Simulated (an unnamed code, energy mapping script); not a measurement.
**Spin model of GdSe from collinear orders**

How strongly do the moments of GdSe couple under PBE0? The plan is to run several orders and fit a Heisenberg model.

Calculated with the unnamed code; PBE0; plane waves, collinear spin, no spin–orbit coupling.

### Step 1. The starting structure

It takes space group Fm-3m (No. 225, cubic). The conventional cell has a = 5.771 Å, b = 5.771 Å, c = 5.771 Å, α = 90.00°, β = 90.00°, γ = 90.00°. Nearest to Gd lie 6 Se at 2.89 Å. Nearest to Se lie 6 Gd at 2.89 Å. Farther neighbours and most contacts between anions are not listed.

Exact exchange localises the open shell without a U to choose, and it is dear.

### Step 2. Parallel start in cell A (4 atoms)

The parallel order is the zero of energy for this cell and mesh.

input.yaml

```yaml
crystal:
  lattice:
    - [0.0, -2.8855, -2.8855]
    - [-2.8855, 0.0, -2.8855]
    - [2.8855, 2.8855, -5.771]
  atoms:
    - { symbol: Gd, position: [0.5, 0.5, 0.5], spin: 7.0 }
    - { symbol: Gd, position: [0.0, 0.0, 0.0], spin: 7.0 }
    - { symbol: Se, position: [0.75, 0.75, 0.75] }
    - { symbol: Se, position: [0.25, 0.25, 0.25] }
magnetization:
  spin_polarized: true
kpoints:
  mp_grid: { grid: [6, 6, 6] }
hamiltonian:
  xc: pbe0
scf:
  occupations: { method: fermi_dirac, width: 0.05 }
output:
  eigenvalues: true
```

Run with:

```
$ dft run input.yaml --threads 4 --pin off --max-ram 8192MiB --backend cpu --events-out ev --progress --plain --runs-dir out
```

Numbers of over 12 decimals in the logs are rounded to 6 here.

The program printed:

```text
Engine: dft, aarch64-unknown-linux-gnu
Pseudopotentials: kind: paw
Pseudopotential: Gd, paw, valence charge 18, recommended cutoff 420 eV (normal), Gd.paw
Pseudopotential: Se, paw, valence charge 16, recommended cutoff 420 eV (normal), Se.paw
Functional definition: PBE0
  parameter a = 0.25
  parameter kappa = 0.804
  parameter beta = 0.066725
  exchange = (1 - a)*pbe_x(kappa = kappa, mu = beta*pi^2/3) + a*exact_x
  correlation = pbe_c(beta = beta)
Crystal: 4 atoms, lattice volume = 96.100 Å³
Basis set: ecut = 420 eV, 1901 PW (Γ)
Bands: 50, of which v1, the nominal top of the filled ones, is band 34 counted from 1 (33 counted from 0)
Symmetry: 24 space group operations
Space group: Fm-3m (ITA 225), of the structure as read, at distance tolerance 4.6e-5 Å
Magnetic group: BNS 225.116 (UNI 1618), of the structure as read, at distance tolerance 4.6e-5 Å
k-points: 32 of 216
Non-local potential: Gd, projectors of the file, l = 0: 3, l = 1: 2, l = 2: 2, l = 3: 3
Non-local potential: Se, projectors of the file, l = 0: 2, l = 1: 2, l = 2: 3, l = 3: 1
PAW form: soft (Blöchl's): semilocal exchange-correlation on the pseudo side does not see the compensation charge
PAW frozen core: Gd, regenerated for the run's functional, and the local potential with it (the file was generated under x = pbe(κ = 0.804, μ = 0.219515), c = pbe(β = 0.066725))
PAW frozen core: Se, regenerated for the run's functional, and the local potential with it (the file was generated under x = pbe(κ = 0.804, μ = 0.219515), c = pbe(β = 0.066725))
PAW one-centre angular grid: Gd, 590 points (default); XC on 64 Gauss nodes
PAW one-centre angular grid: Se, 590 points (default); XC on 64 Gauss nodes
Initial density: superposition of atomic densities (chi_scale 0.1, normalization cell, long waves kept (reshape's long-wave potential 0.00 eV rms))
Starting moments: Σ|m| = 14 μB on 2 of 4 sites
Initial wavefunctions: pseudopotential atomic-orbital guess
Functional: x = pbe(κ = 0.804, μ = 0.219515), c = pbe(β = 0.066725), warm-up for x = 0.75 pbe(κ = 0.804, μ = 0.219515) + 0.25 exact, c = pbe(β = 0.066725)
SCF iter   1: F=—  HF=-29612.892188 eV  |F-HF|=—  |Δ(HF+E_count)|=         —  Δρ=2.18e-1 (↑2.18e-1 ↓1.43e-1)  dr2=1.21e2  dr2_m=7.65e0  M=10.273 μB ∫|m|=10.279 μB  β_m=0.07  ethr=1.00e-1  ⟨swp⟩=4.8  Hψ=7600  notcnv=0
Mixer restart at iter 1: flushing history
preconditioner: auto → Kerker (q_TF=auto, 2.575 Å⁻¹)  [metal: Δε(μ)=0.006 eV  Ē_g=11.467 eV  σ=0.050 eV  W_gap=0.03  n_scr=28 (ndim 8)  ℏωp=25.1 eV  f_vac=0.000  D(μ)=41.09/eV (n_scr^D=1104)]
spin=Collinear: Kerker preconditioning applied to the charge; magnetization (m = ρ↑ − ρ↓) channel mixes plain (no charge-response kernel on spin).
SCF iter   2: F=—  HF=-29608.082897 eV  |F-HF|=—  |Δ(HF+E_count)|=    4.81e0  Δρ=1.99e-1 (↑1.99e-1 ↓1.27e-1)  dr2=1.87e1  dr2_m=2.17e1  M=12.238 μB ∫|m|=12.639 μB  β_m=0.93  ethr=1.00e-1  ⟨swp⟩=2.1  Hψ=6404  notcnv=0  defer=2
Mixer restart at iter 2: flushing history
SCF iter   3: F=—  HF=-29605.953309 eV  |F-HF|=—  |Δ(HF+E_count)|=    2.13e0  Δρ=1.08e-1 (↑6.53e-2 ↓1.08e-1)  dr2=2.72e0  dr2_m=6.15e0  M=13.612 μB ∫|m|=13.871 μB  β_m=0.54  ethr=2.75e-2  ⟨swp⟩=3.6  Hψ=7386  notcnv=0  defer=9
Mixer restart at iter 3: flushing history
SCF iter   4: F=—  HF=-29604.555225 eV  |F-HF|=—  |Δ(HF+E_count)|=    1.40e0  Δρ=3.90e-2 (↑3.12e-2 ↓3.90e-2)  dr2=1.96e0  dr2_m=7.61e-1  M=13.136 μB ∫|m|=13.378 μB  β_m=1.00  ethr=4.00e-3  ⟨swp⟩=3.4  Hψ=7461  notcnv=0  defer=10
SCF iter   5: F=—  HF=-29606.049336 eV  |F-HF|=—  |Δ(HF+E_count)|=    1.49e0  Δρ=1.54e-2 (↑1.54e-2 ↓1.44e-2)  dr2=1.13e0  dr2_m=1.40e-2  M=13.109 μB ∫|m|=13.329 μB  β_m=0.30  ethr=2.88e-3  ⟨swp⟩=2.9  Hψ=6879  notcnv=0  defer=9
Mixer restart at iter 5: flushing history
spin-set hold released at iteration 5 (site moments contracting): the magnetisation degrees of freedom join the quasi-Newton model from the next iteration; the mixer history was flushed
SCF iter   6: F=—  HF=-29608.002497 eV  |F-HF|=—  |Δ(HF+E_count)|=    1.95e0  Δρ=1.91e-2 (↑1.22e-2 ↓1.91e-2)  dr2=5.21e-1  dr2_m=7.83e-2  M=13.375 μB ∫|m|=13.576 μB  β_m=0.61  ethr=1.67e-3  ⟨swp⟩=3.0  Hψ=6560  notcnv=0  defer=6
[...]
eigensolver tolerance schedule: the retry pair's looser diagonalisation over-reported the residual by 0.53 of it (diagonalisation noise at 0.56 of the residual, at the tolerance the schedule requests for it); recorded, not acted on — ethr = c·dr2/N_el stays at c = 1.0e-1
[...]
SCF 1 converged in 17 iterations: F = -29610.033013 eV  dr2 = 2.88e-10
  greatest PAW one-centre occupation: 1.000 electrons in one spin orbital (limit 2), on the Se atom at site 3 (counted from 0), in its partial waves of l = 2
Initial density: handed on by an earlier stage of this run
Starting moments: Σ|m| = 14 μB on 2 of 4 sites; this step starts from the density that it was given
Initial wavefunctions: those handed on with the density
Functional: x = 0.75 pbe(κ = 0.804, μ = 0.219515) + 0.25 exact, c = pbe(β = 0.066725)
Frozen-core exchange: fock
[...]
preconditioner: auto → Kerker (q_TF=auto, 2.575 Å⁻¹)  [metal: Δε(μ)=0.006 eV  Ē_g=11.717 eV  σ=0.050 eV  W_gap=0.03  n_scr=28 (ndim 8)  ℏωp=21.4 eV  f_vac=0.000  D(μ)=1.43/eV (n_scr^D=2)]
spin=Collinear: Kerker preconditioning applied to the charge; magnetization (m = ρ↑ − ρ↓) channel mixes plain (no charge-response kernel on spin).
[...]
SCF 2 converged in 9 iterations: F = -29614.817889 eV  dr2 = 2.86e-8
  greatest PAW one-centre occupation: 1.001 electrons in one spin orbital (limit 2), on the Gd atom at site 1 (counted from 0), in its partial waves of l = 0
hybrid outer 1: dexx = +1.950e-1 eV, tail = 2.87e-1 eV
Frozen-core exchange: fock
[...]
preconditioner: auto → none  [insulator: Δε(μ)=0.176 eV  Ē_g=11.828 eV  σ=0.050 eV  W_gap=0.70  n_scr=28 (ndim 8)  ℏωp=21.4 eV  f_vac=0.000  D(μ)=0.73/eV (n_scr^D=2)]
[...]
SCF iter   6: F=-29615.044689 eV  HF=-29615.044689 eV  |F-HF|=3.76e-9  |Δ(HF+E_count)|=   4.79e-8  Δρ=9.87e-6 (↑9.87e-6 ↓3.93e-6)  dr2=4.01e-8  dr2_m=3.19e-8  M=14.172 μB ∫|m|=14.339 μB  ethr=1.34e-9  ⟨swp⟩=3.5  Hψ=6905  notcnv=0
SCF 3 converged in 6 iterations: F = -29615.044689 eV  dr2 = 4.01e-8
hybrid outer 2: dexx = +1.303e-2 eV, tail = 1.81e-2 eV, magnetization grown 1.0040 times (not accepted), Δε = 3.58e-1 eV (about 2.26e-1 eV left of the loop's levels)
Frozen-core exchange: fock
SCF iter   1: F=—  HF=-29615.061136 eV  |F-HF|=—  |Δ(HF+E_count)|=         —  Δρ=2.97e-4 (↑2.06e-4 ↓2.97e-4)  dr2=1.00e-4  dr2_m=5.26e-5  M=14.194 μB ∫|m|=14.362 μB  β_m=0.30  ethr=1.33e-4  ⟨swp⟩=2.4  Hψ=6444  notcnv=0
preconditioner: auto → none  [insulator: Δε(μ)=0.303 eV  Ē_g=11.846 eV  σ=0.050 eV  W_gap=0.89  n_scr=28 (ndim 8)  ℏωp=21.4 eV  f_vac=0.000  D(μ)=0.18/eV (n_scr^D=0)]
iter 2 solved again at ethr=7.23e-10 eV; its pass at ethr=2.74e-8 eV (dr2=4.92e-7 eV) is discarded
SCF iter   2: F=—  HF=-29615.061193 eV  |F-HF|=—  |Δ(HF+E_count)|=   5.74e-5  Δρ=4.60e-5 (↑4.60e-5 ↓4.47e-5)  dr2=8.43e-5  dr2_m=1.67e-6  M=14.194 μB ∫|m|=14.364 μB  β_m=0.65  ethr=7.23e-10  ⟨swp⟩=4.4  Hψ=16702  notcnv=0  defer=3
SCF iter   3: F=-29615.061873 eV  HF=-29615.061871 eV  |F-HF|=1.85e-6  |Δ(HF+E_count)|=   6.78e-4  Δρ=5.31e-5 (↑5.19e-5 ↓5.31e-5)  dr2=3.72e-6  dr2_m=2.28e-6  M=14.195 μB ∫|m|=14.368 μB  ethr=7.23e-10  ⟨swp⟩=5.1  Hψ=11090  notcnv=0
SCF 4 stopped early in 3 iterations: F = -29615.061873 eV  dr2 = 3.72e-6
hybrid outer 3: dexx = +7.372e-4 eV, tail = 3.75e-4 eV, Δε = 2.35e-1 eV (about 1.65e-2 eV left of the loop's levels)
Frozen-core exchange: fock
SCF iter   1: F=—  HF=-29615.060950 eV  |F-HF|=—  |Δ(HF+E_count)|=         —  Δρ=2.31e-5 (↑2.31e-5 ↓1.15e-5)  dr2=2.77e-5  dr2_m=2.18e-7  M=14.195 μB ∫|m|=14.368 μB  β_m=0.30  ethr=1.81e-7  ⟨swp⟩=4.0  Hψ=6732  notcnv=0
preconditioner: auto → none  [insulator: Δε(μ)=0.338 eV  Ē_g=11.845 eV  σ=0.050 eV  W_gap=0.90  n_scr=28 (ndim 8)  ℏωp=21.4 eV  f_vac=0.000  D(μ)=0.14/eV (n_scr^D=0)]
SCF iter   2: F=—  HF=-29615.060950 eV  |F-HF|=—  |Δ(HF+E_count)|=   2.28e-7  Δρ=1.47e-5 (↑1.47e-5 ↓9.36e-6)  dr2=2.74e-5  dr2_m=9.91e-8  M=14.195 μB ∫|m|=14.368 μB  β_m=0.59  ethr=6.84e-10  ⟨swp⟩=4.3  Hψ=8450  notcnv=0
SCF iter   3: F=—  HF=-29615.061883 eV  |F-HF|=—  |Δ(HF+E_count)|=   9.33e-4  Δρ=1.54e-5 (↑1.21e-5 ↓1.54e-5)  dr2=5.79e-7  dr2_m=1.24e-7  M=14.195 μB ∫|m|=14.369 μB  β_m=0.59  ethr=2.17e-10  ⟨swp⟩=4.8  Hψ=11161  notcnv=0
SCF iter   4: F=—  HF=-29615.061883 eV  |F-HF|=—  |Δ(HF+E_count)|=   8.47e-8  Δρ=6.89e-6 (↑6.89e-6 ↓4.25e-6)  dr2=3.33e-7  dr2_m=2.29e-8  M=14.195 μB ∫|m|=14.369 μB  β_m=0.66  ethr=2.17e-10  ⟨swp⟩=4.1  Hψ=8082  notcnv=0
SCF iter   5: F=-29615.061885 eV  HF=-29615.061885 eV  |F-HF|=5.44e-9  |Δ(HF+E_count)|=   1.62e-6  Δρ=4.94e-6 (↑4.94e-6 ↓4.87e-6)  dr2=9.22e-8  dr2_m=1.52e-8  M=14.195 μB ∫|m|=14.370 μB  ethr=2.56e-11  ⟨swp⟩=4.6  Hψ=10074  notcnv=0
SCF 5 converged in 5 iterations: F = -29615.061885 eV  dr2 = 9.22e-8
hybrid outer 4: dexx = +3.838e-6 eV, tail = 4.97e-7 eV, Δε = 5.74e-3 eV (about 1.00e-3 eV left of the loop's levels)
this state was not tested for a lower state beside it, because the functional holds exact exchange (a hybrid, or Hartree-Fock), whose exchange loop this test does not read (fock_operator); the stability check (scf.self_checks: high) cannot read this state: a pseudopotential is PAW: the check reads norm-conserving sets alone
hybrid SCF converged: 4 outer / 23 inner (+17 warm-up), last move |dexx| = 3.84e-6 eV, tail = 4.97e-7 eV
Magnetization: 14.1947 μB (41.0974 up, 26.9026 down)
Absolute magnetization: 14.3642 μB (∫|ρ↑−ρ↓|, with the PAW one-centre terms)
Spin contamination: 0.0214 ħ² per cell (⟨S²⟩ above its minimum at these occupations)
Per-site moments (μB) at R_I (Å): [(7.037521, 1.190269), (7.037521, 1.19026875), (-0.040839, 1.190269), (-0.040839, 1.19026875)]
Free energy (F): -29615.061885 eV
Frozen-core exchange: fock
Harris-Foulkes:  -29615.061885 eV  (|F-HF|=5.44e-9)
Internal energy: -29615.060193 eV  (E = F + TS)
E sigma→0 (E₀):  -29615.061039 eV
Entropy (-TS):   -0.001691 eV (-0.423 meV/atom)
Fermi energy:    14.827849 eV
--- Per-component energies (eV) ---
  E_band       = -841.948749
  E_kinetic    = 1045.125372
  E_local      = -8281.025872  (includes V_loc(G=0)·N_el)
  E_nonlocal   = -620.792055
  E_hartree    = 3841.512388
  E_xc         = -523.409698
  E_vxc        = -546.296300  (∫ρ·V_xc dr)
  E_exx        = -281.825409  (= α·E_x^exact, valence–valence)
  E_paw        = -16591.860427  (= ΣΔE_a)
  E_vpaw       = 441.676364  (= ΣTr[D̂ρ^β])
  E_aug_tail   = -0.001222  (compensation charges beyond the density's cutoff)
  E_ewald      = -8201.400659
  E_core_change = -1.382610  (= ΣΔE_core)
  E_smearing   = -0.001691  (= −TS)
  E_closure    = -0.000000  (closes the sum)
  Σ components = -29615.061885   (vs F -29615.061885, Δ=-3.64e-12)
--- Band table (eV; the first three rows and the last of 64) ---
  k-point 0 ↑: bands = [... 30 lower, 5.2241, 5.2241, 5.2242, 5.2327, 6.3131, 8.4567, 8.4567, 10.9124, ... 12 higher]
  k-point 1 ↑: bands = [... 30 lower, 5.2208, 5.2208, 5.2232, 5.2241, 6.5615, 8.5671, 8.5671, 10.3609, ... 12 higher]
  k-point 2 ↑: bands = [... 30 lower, 5.2120, 5.2120, 5.2234, 5.2239, 7.2166, 8.8887, 8.8887, 9.2673, ... 12 higher]
  k-point 31 ↓: bands = [... 30 lower, 17.7125, 17.7125, 17.7981, 17.7981, 17.9304, 17.9304, 18.0541, 18.0541, ... 12 higher]
```

The job ended after 2 min (4 threads of Arm Neoverse V2, shared host; peak memory 4.3 GiB; 7.3 min of CPU time).

In the SCF lines HF is the Harris–Foulkes energy and dr2 the Hartree energy of the density residual, in eV; the loop may stop once dr2 is under the threshold and the program's other checks hold. Hψ counts applications of the Hamiltonian.

Spin moment in the sphere by atom:

```
atom  spin moment in the sphere (μB)
 Gd1                            7.04
 Gd2                            7.04
 Se3                           -0.04
 Se4                           -0.04
```

The run ends ferromagnetic.

### Step 3. Order 2: compensated +−, cell A of 4 atoms

This order reverses 6 of the 12 neighbours at 4.08 Å and 6 of the 6 neighbours at 5.77 Å, counted for an average magnetic atom.

input.yaml, as its differences from that of step 2:

```diff
@@ -7,3 +7,3 @@
     - { symbol: Gd, position: [0.5, 0.5, 0.5], spin: 7.0 }
-    - { symbol: Gd, position: [0.0, 0.0, 0.0], spin: 7.0 }
+    - { symbol: Gd, position: [0.0, 0.0, 0.0], spin: -7.0 }
     - { symbol: Se, position: [0.75, 0.75, 0.75] }
```

The program printed:

```text
[...]
Crystal: 4 atoms, lattice volume = 96.100 Å³
Basis set: ecut = 420 eV, 1901 PW (Γ)
Bands: 50, of which v1, the nominal top of the filled ones, is band 34 counted from 1 (33 counted from 0)
Symmetry: 12 space group operations
[...]
k-points: 32 of 216
[...]
Starting moments: Σ|m| = 14 μB on 2 of 4 sites
Starting magnetic order: antiferromagnet; a translation exchanges its spin sublattices: spin-degenerate at every k-point
[...]
the translation (0.5, 0.5, 0.5) carries every atom to within crystal.symmetry.tolerance of an atom of its element with the starting moment reversed, but both spin channels are solved: under a hybrid functional one channel is solved only on norm-conserving pseudopotentials (hamiltonian.pseudopotentials.kind)
SCF iter   1: F=—  HF=-29612.950515 eV  |F-HF|=—  |Δ(HF+E_count)|=         —  Δρ=1.81e-1 (↑1.81e-1 ↓1.81e-1)  dr2=1.12e2  dr2_m=8.32e0  M=0.001 μB ∫|m|=9.856 μB  β_m=0.08  ethr=1.00e-1  ⟨swp⟩=5.1  Hψ=7639  notcnv=0
[...]
SCF iter  25: F=-29610.101018 eV  HF=-29610.101018 eV  |F-HF|=1.27e-10  |Δ(HF+E_count)|=  1.02e-10  Δρ=2.11e-7 (↑1.79e-7 ↓2.11e-7)  dr2=1.26e-10  dr2_m=5.14e-12  M=-0.000 μB ∫|m|=14.123 μB  ethr=1.26e-12  ⟨swp⟩=3.4  Hψ=5925  notcnv=0
SCF 1 converged in 25 iterations: F = -29610.101018 eV  dr2 = 1.26e-10
[...]
Frozen-core exchange: fock
[...]
SCF 2 converged in 9 iterations: F = -29614.940479 eV  dr2 = 2.00e-8
[...]
hybrid outer 1: dexx = +1.784e-1 eV, tail = 2.64e-1 eV
Frozen-core exchange: fock
[...]
SCF 3 converged in 7 iterations: F = -29615.146512 eV  dr2 = 3.14e-8
[...]
Frozen-core exchange: fock
[...]
SCF 4 stopped early in 3 iterations: F = -29615.153213 eV  dr2 = 1.91e-5
[...]
Frozen-core exchange: fock
[...]
SCF 5 converged in 9 iterations: F = -29615.153320 eV  dr2 = 2.79e-8
[...]
Frozen-core exchange: fock
[...]
SCF 6 converged in 2 iterations: F = -29615.153318 eV  dr2 = 5.29e-9
[...]
Magnetization: -0.0003 μB (33.9999 up, 34.0001 down)
Absolute magnetization: 14.8675 μB (∫|ρ↑−ρ↓|, with the PAW one-centre terms)
[...]
Per-site moments (μB) at R_I (Å): [(7.139037, 1.190269), (-7.139154, 1.19026875), (-1.6906816547579752e-7, 1.190269), (-1.6906816508673364e-7, 1.19026875)]
Free energy (F): -29615.153318 eV
Frozen-core exchange: fock
[...]
Internal energy: -29615.151785 eV  (E = F + TS)
E sigma→0 (E₀):  -29615.152552 eV
Entropy (-TS):   -0.001534 eV (-0.383 meV/atom)
Fermi energy:    14.661292 eV
[...]
--- Band table (eV; the first three rows and the last of 64) ---
  k-point 0 ↑: bands = [... 30 lower, 10.6806, 10.7113, 10.7113, 14.3615, 14.7343, 14.7343, 15.9753, 15.9753, ... 12 higher]
  k-point 1 ↑: bands = [... 30 lower, 10.2059, 10.4795, 10.4795, 14.3813, 14.9173, 14.9173, 16.2992, 16.2992, ... 12 higher]
  k-point 2 ↑: bands = [... 30 lower, 9.2114, 9.9666, 9.9666, 14.3586, 15.2572, 15.2572, 15.9390, 17.0109, ... 12 higher]
  k-point 31 ↓: bands = [... 30 lower, 8.6024, 8.8228, 8.8448, 15.4667, 15.4816, 16.4034, 17.0322, 17.8149, ... 12 higher]
```

Elapsed: 2.8 min, on 4 threads; peak memory 4.3 GiB.

Spin moment in the sphere by atom:

```
atom  spin moment in the sphere (μB)
 Gd1                            7.14
 Gd2                           -7.14
 Se3                            0.00
 Se4                            0.00
```

The run ends antiferromagnetic, 45.76 meV a magnetic atom below the parallel order of its cell.

[end of part 1 of 2]

[Logs and program files are shortened in this print: banners, set-up blocks, solver, clock and traceback lines can be left out without a mark of their own.]

[Logs are printed without paths, hosts, clocks, repeated set-up lines and the standing remarks that a program may print on its own settings, such as how far it seeks lower states.]

[Hosts, paths, dates, database ids (printed as entryN), source tags and the programs' standing remarks are cut or masked in the printed files.]

[Where a cell is said to come from a database of computed structures, the database is the Materials Project.]
